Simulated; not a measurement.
# VO2F (Cc): H_i (bond centre, by O), q = −1, part 2 of 3

One charge state (−1) of a hydrogen interstitial in VO2F (Cc), run in a cell of 64 host atoms with 1 H put in.

Plane-wave PAW DFT, PBEsol; relaxation and single points of a defect supercell at fixed charge in a uniform background.

So far: Starting point; Geometry, PBEsol.

## (2) Geometry, PBEsol (continued)

Level of this step: plane-wave PAW DFT, PBEsol; relaxation of all atoms of a defect supercell at fixed charge in a uniform background.

Step by step:

```
step  energy less that of the first step (eV)  largest force component (eV/Å)
   1                                   0.0000                         59.2271
   2                                 -10.9882                         18.0460
   3                                 -14.4485                         10.3628
   4                                 -16.6095                          5.0166
   5                                 -17.3550                          3.1965
   6                                 -17.9033                          1.8472
   7                                 -18.1756                          1.4859
   8                                 -18.4584                          1.2050
   9                                 -18.6076                          0.5283
  10                                 -18.6998                          0.3062
  11                                 -18.7861                          0.3753
  12                                 -18.8020                          0.7300
  13                                 -18.8599                          0.2708
  14                                 -18.8477                          0.2218
  15                                 -18.8722                          0.1424
  16                                 -18.8763                          0.0906
  17                                 -18.8783                          0.0393
  18                                 -18.8787                          0.0159
```

Relaxation step 14 was tried and not accepted.

The atoms that moved most (Å, from the sites as typed, ahead of the random displacement, the mean shift of all atoms taken out):

```
atom      dx      dy      dz  length
 H65   0.229   1.553   0.433   1.628
 F31   0.199  -0.453  -0.441   0.663
 O30  -0.134   0.439   0.414   0.618
 F47   0.187  -0.399  -0.344   0.559
 F32   0.190   0.351  -0.372   0.546
 F48   0.153   0.386  -0.344   0.539
 F23   0.182  -0.357  -0.333   0.521
 F39   0.168  -0.335  -0.300   0.480
```

The largest force component ends at 0.0159 eV/Å, within the tolerance of 0.02 eV/Å. The energy fell by 18.88 eV, counted from the randomly displaced start.

Neighbours of H65 at the end:

```
atom  distance (Å)
 O30         0.994
 F31         1.780
 F32         2.094
 O44         2.259
 V17         2.391
 V42         2.403
 O59         2.835
 O61         2.911
 V26         2.942
```

## (3) Levels and charges at this geometry

The relaxed structure is kept and the sampling changed to a 2×2×2 shifted mesh. This run also reports how far each state near the gap is spread.

The sampling is now a 2×2×2 shifted mesh.

qm1.point/input.yaml

```yaml
crystal:
  checkpoint: "../qm1.relax_smeared.run"
  host: checkpoint
total_charge: -1
basis:
  ecutwfc: 420
  xc_grid: 2
hamiltonian:
  xc: pbesol
kpoints:
  mp_grid: { grid: [2, 2, 2], shift: [0.5, 0.5, 0.5] }
scf:
  occupations: { method: fermi_dirac, width: 0.01 }
  max_iter: 100
output:
  forces: true
  eigenvalues: true
  charged_corrections:
    epsilon: [[5.36, 0.0, -1.05], [0.0, 4.78, 0.0], [-1.05, 0.0, 5.39]]
    static_epsilon: [[25.77, 0.0, -18.98], [0.0, 17.42, 0.0], [-18.98, 0.0, 27.15]]
    defect_position: [0.546725, 0.450603, 0.603337]
  eigenstates: { localisation: true }
  populations: true
  band_densities: [{ bands: [v1, v1] }, { bands: [c1, c1] }]
  write_density: true
  write_potential: true
  volumetric_format: npy
checkpoint:
  read: "../qm1.relax_smeared.run"
  write: "../qm1.point.run"
  compress: false
  write_wavefunctions: false
  write_every: 100000
```

Started as:

```sh
dft run input.yaml --threads 4 --pin off --max-ram 7536MiB --backend cpu --events-out ev --progress --plain --runs-dir out
```

Numbers of over 12 decimals in the logs are rounded to 6 here.

What it wrote:

```text
[...]
crystal.checkpoint: the structure is that of <dir>, a `relax` run, at its step 18: its result, under pbesol at a charge of -1 e; 65 atoms read, 0 with a starting moment; crystal.structure_sha256 for this input is
[...]
Crystal: 65 atoms, lattice volume = 803.695 Å³
Basis set: ecut = 420 eV, 15709 PW (Γ), exchange–correlation on 144×144×144 points (8 copies of the dense FFT grid, shifted against one another)
Bands: 322, of which v1, the nominal top of the filled ones, is band 257 counted from 1 (256 counted from 0)
Symmetry: 1 space group operations
[...]
k-points: 4 of 8 (time reversal used)
[...]
Stability of the state it starts from, as read at its close in the unpolarized treatment: not read negative (Ritz values of 1 − χ₀K, real part plus size of imaginary part, from 1.2 to 1.3, by its mixing steps under no symmetry)
[...]
iter 1 solved again at ethr=1.38e-4 eV; its pass at ethr=3.10e-3 eV (dr2=7.10e-1 eV) is discarded
[...]
SCF iter  17: F=-76961.391332 eV  HF=-76961.391332 eV  |F-HF|=2.16e-8  |Δ(HF+E_count)|=   1.07e-7  Δρ=2.84e-6  dr2=9.93e-8  ethr=1.95e-11  ⟨swp⟩=10.2  Hψ=8146  notcnv=0
SCF 1 converged in 17 iterations: F = -76961.391332 eV  dr2 = 9.93e-8
[...]
SCF converged after 17 iterations
Free energy (F): -76961.391332 eV
[...]
Internal energy: -76961.377776 eV  (E = F + TS)
E sigma→0 (E₀):  -76961.384554 eV
Entropy (-TS):   -0.013556 eV (-0.209 meV/atom)
Fermi energy:    5.486155 eV
[...]
--- Forces (eV/Å), atoms counted from 1 ---
  atom   1  V     -0.14826871    -0.02678836     0.14296744
  atom   2  V     -0.18196333     0.01872603     0.12480682
  [... 14 atoms left out ...]
  atom  17  V     -0.08590740    -0.02638303     0.00378962
  [... 12 atoms left out ...]
  atom  30  O     -0.00198573     0.02102798    -0.00121329
  [... 5 atoms left out ...]
  atom  36  O     -0.00751124     0.00959374     0.03921868
  [... 5 atoms left out ...]
  atom  42  V     -0.02974685    -0.00925038    -0.04159240
  [... 1 atom left out ...]
  atom  44  O     -0.00286183     0.04337583     0.03099424
  atom  45  O      0.09154106    -0.00709183     0.02984016
  [... 1 atom left out ...]
  atom  47  F     -0.02612192    -0.01594857     0.01874680
  atom  48  F      0.00355854    -0.04169774    -0.02479307
  [... 10 atoms left out ...]
  atom  59  O     -0.01716229    -0.00357869    -0.04690017
  [... 5 atoms left out ...]
  atom  65  H      0.00752812     0.00596733     0.00601491
  max |Σ_I F_I| component: 4.64e-5 eV/Å
[...]
F Makov-Payne    = n/a  (the rows are of the electrons' constant alone; dft place-levels tells what screens the charge)
[...]
--- Band table (eV) ---
[...]
[... further k-points left out ...]
--- Löwdin populations: 65 sites ---
  site symbol       q [e]
     0      V     11.6074
     1      V     11.6076
  [... 14 atoms left out ...]
    16      V     11.5971
  [... 12 atoms left out ...]
    29      O      6.6313
  [... 5 atoms left out ...]
    35      O      6.4744
  [... 5 atoms left out ...]
    41      V     11.5963
  [... 1 atom left out ...]
    43      O      6.4964
    44      O      6.4065
  [... 1 atom left out ...]
    46      F      7.4444
    47      F      7.4816
  [... 10 atoms left out ...]
    58      O      6.4251
  [... 5 atoms left out ...]
    64      H      0.6039
  spilling = 0.003087 (of n_electrons = 514.000000)
--- Band densities, each state counted as filled ---
  window                                       electrons  max residual (eV)  cut levels
  bands: [v1, v1]                               2.000000             8.1e-9           0
  bands: [c1, c1]                               2.000000             4.9e-6           0
```

Run time: 66 s. Hardware: 4 threads of Intel Xeon Platinum 8223CL at 3.00GHz (Skylake/Cascade Lake), shared host; peak memory 4.7 GiB; 4.1 min of CPU time.

Under PBEsol at a 2×2×2 shifted mesh the largest force component on this structure is 0.20 eV/Å, so it isn't at rest in these settings.

States next to the filling edge at the first k-point, on the run's own zero (eigenstates.tsv). The participation number counts the atoms that a state is spread over, of 65; bands count from 0.

```
spin  band  energy (eV)  occupation  participation  largest share on  share
both   252        3.482        2.00           25.4                O4   0.09
both   253        3.505        2.00           22.9               O12   0.09
both   254        3.570        2.00           30.7               O46   0.06
both   255        3.621        2.00           31.5               O28   0.06
both   256        5.285        2.00           11.0               V34   0.15
both   257        5.486        1.03           13.5               V58   0.10
both   258        5.749        0.00           17.3               V57   0.09
both   259        5.765        0.00           15.6               V25   0.11
both   260        6.128        0.00            8.9               V42   0.23
both   261        6.234        0.00           27.3               V18   0.07
both   262        6.301        0.00           26.7               V50   0.07
```

Valence electrons by atom (Löwdin), nearest atoms first, with the excess over far atoms of the same element, which can also hold differences between inequivalent host sites (the log counts sites from 0):

```
atom  distance from the centre (Å)  electrons  excess
 O30                          0.95      6.631   0.180
 V42                          1.02     11.596  -0.014
 H65                          1.63      0.604       -
 O45                          1.93      6.407  -0.045
 O44                          2.06      6.496   0.045
 F48                          2.12      7.482   0.014
 O59                          2.40      6.425  -0.026
 V17                          2.71     11.597  -0.014
```

Electrostatic potential energy in the ab plane at fractional z = 0.603, through the centre, with atoms of V and O and F and H within 0.45 Å of it. With pseudopotentials it is smooth inside the atoms' cores, unlike the true potential.

Values in eV, 13 rows by 16 columns, each cell a mean:
```
-11 -11   4  10  11  11  11   7  -8 -14   1  10  11  11  10   6
-11 -28 -20   1   0  10  11   8  -9 -28 -23   1   7  11  11   8
-12 -22 -16  -1 -10   1  10   9 -14 -23 -18  -5 -24 -14   9   9
  3  -9   5   7   8   8   9   9   1 -13   4   7  -2 -17   4  10
 10  11  11  11  10   7   0   0   9  10  11  11  11  11  10  10
  5   9  11  11  11  10   2 -26 -17   9  11  11  11  11  11   9
 -4  -3   8  11  11  11  10  -1 -14   4  10  11  11  11  11   8
-13 -25 -11   7  11  11  11   7  -7 -17  -3   7  10  11  11   7
 -9 -25 -26  -5  -9   3  11   9  -7 -25 -22  -5 -16   6  11   9
-13 -23  -5   1 -19 -26   6  10  -9 -23  -5   3   1   5  10   9
  9   3   8  10   9   1   8  10   9   4   8   9  10  10  10  10
  4  11  11  11  11  11  11  10   9  11  11  11  11  11  10  -1
-24   5  11  11  11  11  11   9  -1   4  11  11  11  11  10  -8
```
Columns run along a (10.5 Å; values clipped at the 3rd and 97th percentile), rows up along b (10.5 Å). Atoms in or near the plane, at fractional coordinates: V at (0.12, 0.38), O at (0.04, 0.25), F at (0.30, 0.26), V at (0.11, 0.89), O at (0.48, 0.55), O at (0.99, 0.02), V at (0.62, 0.88), O at (0.55, 0.75), F at (0.80, 0.76), H at (0.42, 0.63).

Valence density in the ab plane at fractional z = 0.603, through the centre, with atoms of V and O and F and H within 0.45 Å of it. It is the smooth field of the valence electrons, not physical close to the nuclei.

Ten steps, logarithmic in the rise over the least value, from '0' (0.01 × 1e0 e/Å³) to '9' (9.50 × 1e0 e/Å³), each cell a mean:
```
55531100000001345531000000013
46653221100001247753100000012
46886344420001257985322100012
46787446652012456887445531013
56665435764112567665458974113
57764223453211468753247996312
35653211222111246653124786311
12332100012222113332101244211
11111000012455421111000011111
32100000001467752100000000012
44320000000258875200000000013
45531000000135775310000000013
45542100000012454311000000012
36764110000001235432221000011
36897322110001246764344310012
45798545542012456775467631013
67666547985212467665457752113
57764336998411467753224542112
35664213687521246653111221101
12333101234321112332100001111
21111000001111111111000001233
53100000000012232100000001356
76310000000012454210000000257
77521000000012455421000000136
```
Columns run along a (10.5 Å), rows up along b (10.5 Å). Atoms in or near the plane, at fractional coordinates: V at (0.12, 0.38), O at (0.04, 0.25), F at (0.30, 0.26), V at (0.11, 0.89), O at (0.48, 0.55), O at (0.99, 0.02), V at (0.62, 0.88), O at (0.55, 0.75), F at (0.80, 0.76), H at (0.42, 0.63).

(Part 2 of 3 ends here.)

[Logs are printed without paths, hosts, clocks, repeated set-up lines and the standing remarks that a program may print on its own settings, such as how far it seeks lower states.]

[Hosts, paths, dates, database ids (printed as entryN), source tags and the programs' standing remarks are cut or masked in the printed files.]

[A defect's name tells the site on which it was built; relaxed atoms can leave that site.]

[For some hosts the program warned that the k-mesh of the response run may be too coarse for force constants and the static dielectric constant; such warnings are not shown here.]
